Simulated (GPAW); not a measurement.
**BaTiO3: plasmons and their dispersion**

What would EELS show for BaTiO3 at finite q?

Program: GPAW 26.7.0. Level of theory: DFT, LDA, plane-wave PAW (GPAW data sets), scalar-relativistic, RPA, finite momentum transfer. Results are calculated unless marked as measured.

Report form: the programs' logs are mostly left out.

## Step 1: Set-up

It takes space group Pm-3m (No. 221, cubic). The conventional cell has a = 4.006 Å, b = 4.006 Å, c = 4.006 Å, α = 90.00°, β = 90.00°, γ = 90.00°. Nearest to Ba lie 12 O at 2.83 Å. Nearest to Ti lie 6 O at 2.00 Å. Nearest to O lie 2 Ti at 2.00 Å and 4 Ba at 2.83 Å. Farther neighbours and most contacts between anions are not listed.

## Step 2: Ground state

First the ground state: is it a metal or has it a gap?

This step: DFT, LDA, plane-wave PAW (GPAW data sets), scalar-relativistic, ground state (GPAW 26.7.0).

The input, gs.py:

```python
from ase import Atoms
from ase.dft.bandgap import bandgap
from gpaw import GPAW, PW, FermiDirac

atoms = Atoms(['Ba', 'Ti', 'O', 'O', 'O'],
              cell=[[4.006000000000, 0.000000000000, 0.000000000000],
                    [0.000000000000, 4.006000000000, 0.000000000000],
                    [0.000000000000, 0.000000000000, 4.006000000000]],
              scaled_positions=[[0.500000000000, 0.500000000000, 0.500000000000],
                                [0.000000000000, 0.000000000000, 0.000000000000],
                                [0.000000000000, 0.000000000000, 0.500000000000],
                                [0.000000000000, 0.500000000000, 0.000000000000],
                                [0.500000000000, 0.000000000000, 0.000000000000]],
              pbc=[True, True, True])
atoms.calc = GPAW(mode=PW(500), xc='LDA', kpts={'size': (6, 6, 6), 'gamma': True},
                  occupations=FermiDirac(0.05), maxiter=150, txt='gs.txt')
print('energy (eV)', atoms.get_potential_energy())
print('Fermi level (eV)', atoms.calc.get_fermi_level())
print('valence electrons', atoms.calc.get_number_of_electrons())
print('gap (eV)', bandgap(atoms.calc, output=None)[0])
print('direct gap (eV)', bandgap(atoms.calc, direct=True, output=None)[0])
atoms.calc.write('gs.gpw')
```

The run is started by

```sh
OMP_NUM_THREADS=1 python gs.py
```

Elapsed: 31 s, on 1 thread of Arm Neoverse N1, shared host; peak memory 0.16 GiB.

Read-outs, printed or worked out from the files:

| Item | Value |
| --- | --- |
| energy | -42.39 eV |
| Fermi energy | 8.129 eV |
| gap on the k-mesh | 1.692 eV |
| direct gap on the mesh | 1.825 eV |
| electrons | 40 |

There is a gap, 1.69 eV on this mesh (points off the mesh can give less).

## Step 3: Bands for the response

At the fixed density, many empty bands are solved on the mesh of the response, since the spectrum sums over them.

This step: DFT, LDA, plane-wave PAW (GPAW data sets), scalar-relativistic, bands at fixed density (GPAW 26.7.0).

The input, nscf.py:

```python
from ase.dft.bandgap import bandgap
from gpaw import GPAW, FermiDirac

calc = GPAW('gs.gpw').fixed_density(kpts={'size': (8, 8, 8), 'gamma': True}, nbands=49, convergence={'bands': 43},
                                    occupations=FermiDirac(0.001), txt='nscf.txt')
print('gap (eV)', bandgap(calc, output=None)[0])
print('direct gap (eV)', bandgap(calc, direct=True, output=None)[0])
print('top band over the Fermi level (eV)', min(calc.get_eigenvalues(kpt=k)[42] for k in range(len(calc.get_ibz_k_points()))) - calc.get_fermi_level())
calc.write('full.gpw', mode='all')
```

The run is started by

```sh
OMP_NUM_THREADS=1 python nscf.py
```

Wall time 83 s (1 thread); peak memory 0.22 GiB.

## Step 4: Loss at finite momentum

At finite momentum transfer the loss function −Im 1/ε shows plasmons and single-particle transitions.

This step: DFT, LDA, plane-wave PAW (GPAW data sets), scalar-relativistic, RPA, finite momentum transfer (GPAW 26.7.0).

The input, eels.py:

```python
import numpy as np
from gpaw.response.df import DielectricFunction

df = DielectricFunction('full.gpw', frequencies={'type': 'nonlinear', 'domega0': 0.03, 'omega2': 8},
                        ecut=80,
                        eta=0.15,
                        nbands=43,
                        txt='df.txt')
for i, q_c in enumerate([[0.1250000000, 0.0000000000, 0.0000000000], [0.3750000000, 0.0000000000, 0.0000000000], [0.5000000000, 0.0000000000, 0.0000000000], [0.7500000000, 0.0000000000, 0.0000000000], [1.0000000000, 0.0000000000, 0.0000000000]]):
    df.get_eels_spectrum(xc='RPA', q_c=np.array(q_c), filename=f'eels_{i}.csv')
```

The run is started by

```sh
OMP_NUM_THREADS=1 python eels.py
```

The job ended after 1.8 min (1 thread; peak memory 0.56 GiB).

Numbers from this step:

```
centre of weight of the strongest loss peak in the window : 13.14 eV
```

The loss function −Im 1/ε(q,E) has structure finer than the step of the table below, so its rows give means over 1 eV, whole bins alone (the curve runs from 0 to 19.8 eV). Peaks (eV: height): q = 0.20 Å⁻¹ 13.2: 0.998; q = 0.59 Å⁻¹ 13.2: 0.838, 18.9: 0.472; q = 0.78 Å⁻¹ 13.0: 0.767, 16.1: 0.363, 18.9: 0.441; q = 1.18 Å⁻¹ 13.0: 0.538, 19.0: 0.327.

The momentum lies along (1.00, 0.00, 0.00); shown as far as the bands summed reach, 20 eV. The loss function −Im 1/ε(q,E) by energy loss; means over each step:

| energy loss (eV) | q = 0.20 Å⁻¹ | q = 0.59 Å⁻¹ | q = 0.78 Å⁻¹ | q = 1.18 Å⁻¹ |
| --- | --- | --- | --- | --- |
| 1 | 0.00220 | 0.00155 | 0.00132 | 9.5e-4 |
| 2 | 0.0122 | 0.00457 | 0.00357 | 0.00254 |
| 3 | 0.0446 | 0.0268 | 0.0201 | 0.0107 |
| 4 | 0.105 | 0.109 | 0.0927 | 0.0539 |
| 5 | 0.181 | 0.151 | 0.123 | 0.0826 |
| 6 | 0.139 | 0.111 | 0.114 | 0.0984 |
| 7 | 0.143 | 0.0747 | 0.0865 | 0.0940 |
| 8 | 0.160 | 0.0875 | 0.0809 | 0.114 |
| 9 | 0.216 | 0.139 | 0.105 | 0.121 |
| 10 | 0.257 | 0.215 | 0.166 | 0.128 |
| 11 | 0.341 | 0.315 | 0.280 | 0.157 |
| 12 | 0.519 | 0.457 | 0.399 | 0.265 |
| 13 | 0.886 | 0.797 | 0.706 | 0.500 |
| 14 | 0.630 | 0.562 | 0.537 | 0.403 |
| 15 | 0.459 | 0.390 | 0.315 | 0.224 |
| 16 | 0.421 | 0.409 | 0.339 | 0.194 |
| 17 | 0.382 | 0.291 | 0.274 | 0.198 |
| 18 | 0.404 | 0.359 | 0.313 | 0.255 |
| 19 | 0.420 | 0.431 | 0.403 | 0.313 |

## Step 5: Outcome

```json
{
  "centre of weight of the strongest loss peak in the window (loss at finite momentum, q = 0.20 per Å)": "13.1 eV"
}
```

At q = 0.20 Å⁻¹ the loss function has distinct maxima near 5.3 eV, 13.1 eV, 15.0 eV and 18.7 eV. Loss at finite momentum: the centre of weight of the main loss peak, taken over the points above half height, moves from 13.1 eV at q = 0.20 Å⁻¹ to 13.2 eV at 0.78 Å⁻¹. Heights and fine structure depend on the k-mesh and the broadening typed. Spin-orbit coupling is left out although heavy atoms are present. The window ends at 20 eV, and stronger loss can lie above it. Excitons are missing, and the LDA gap sets the onset of loss too low as a rule.

[Machine, clock and banner lines and Python warnings are left out of the logs.]

[Logs are printed without paths, hosts, clocks, repeated set-up lines and the standing remarks that a program may print on its own settings, such as how far it seeks lower states.]

[Hosts, paths, dates, database ids (printed as entryN), source tags and the programs' standing remarks are cut or masked in the printed files.]
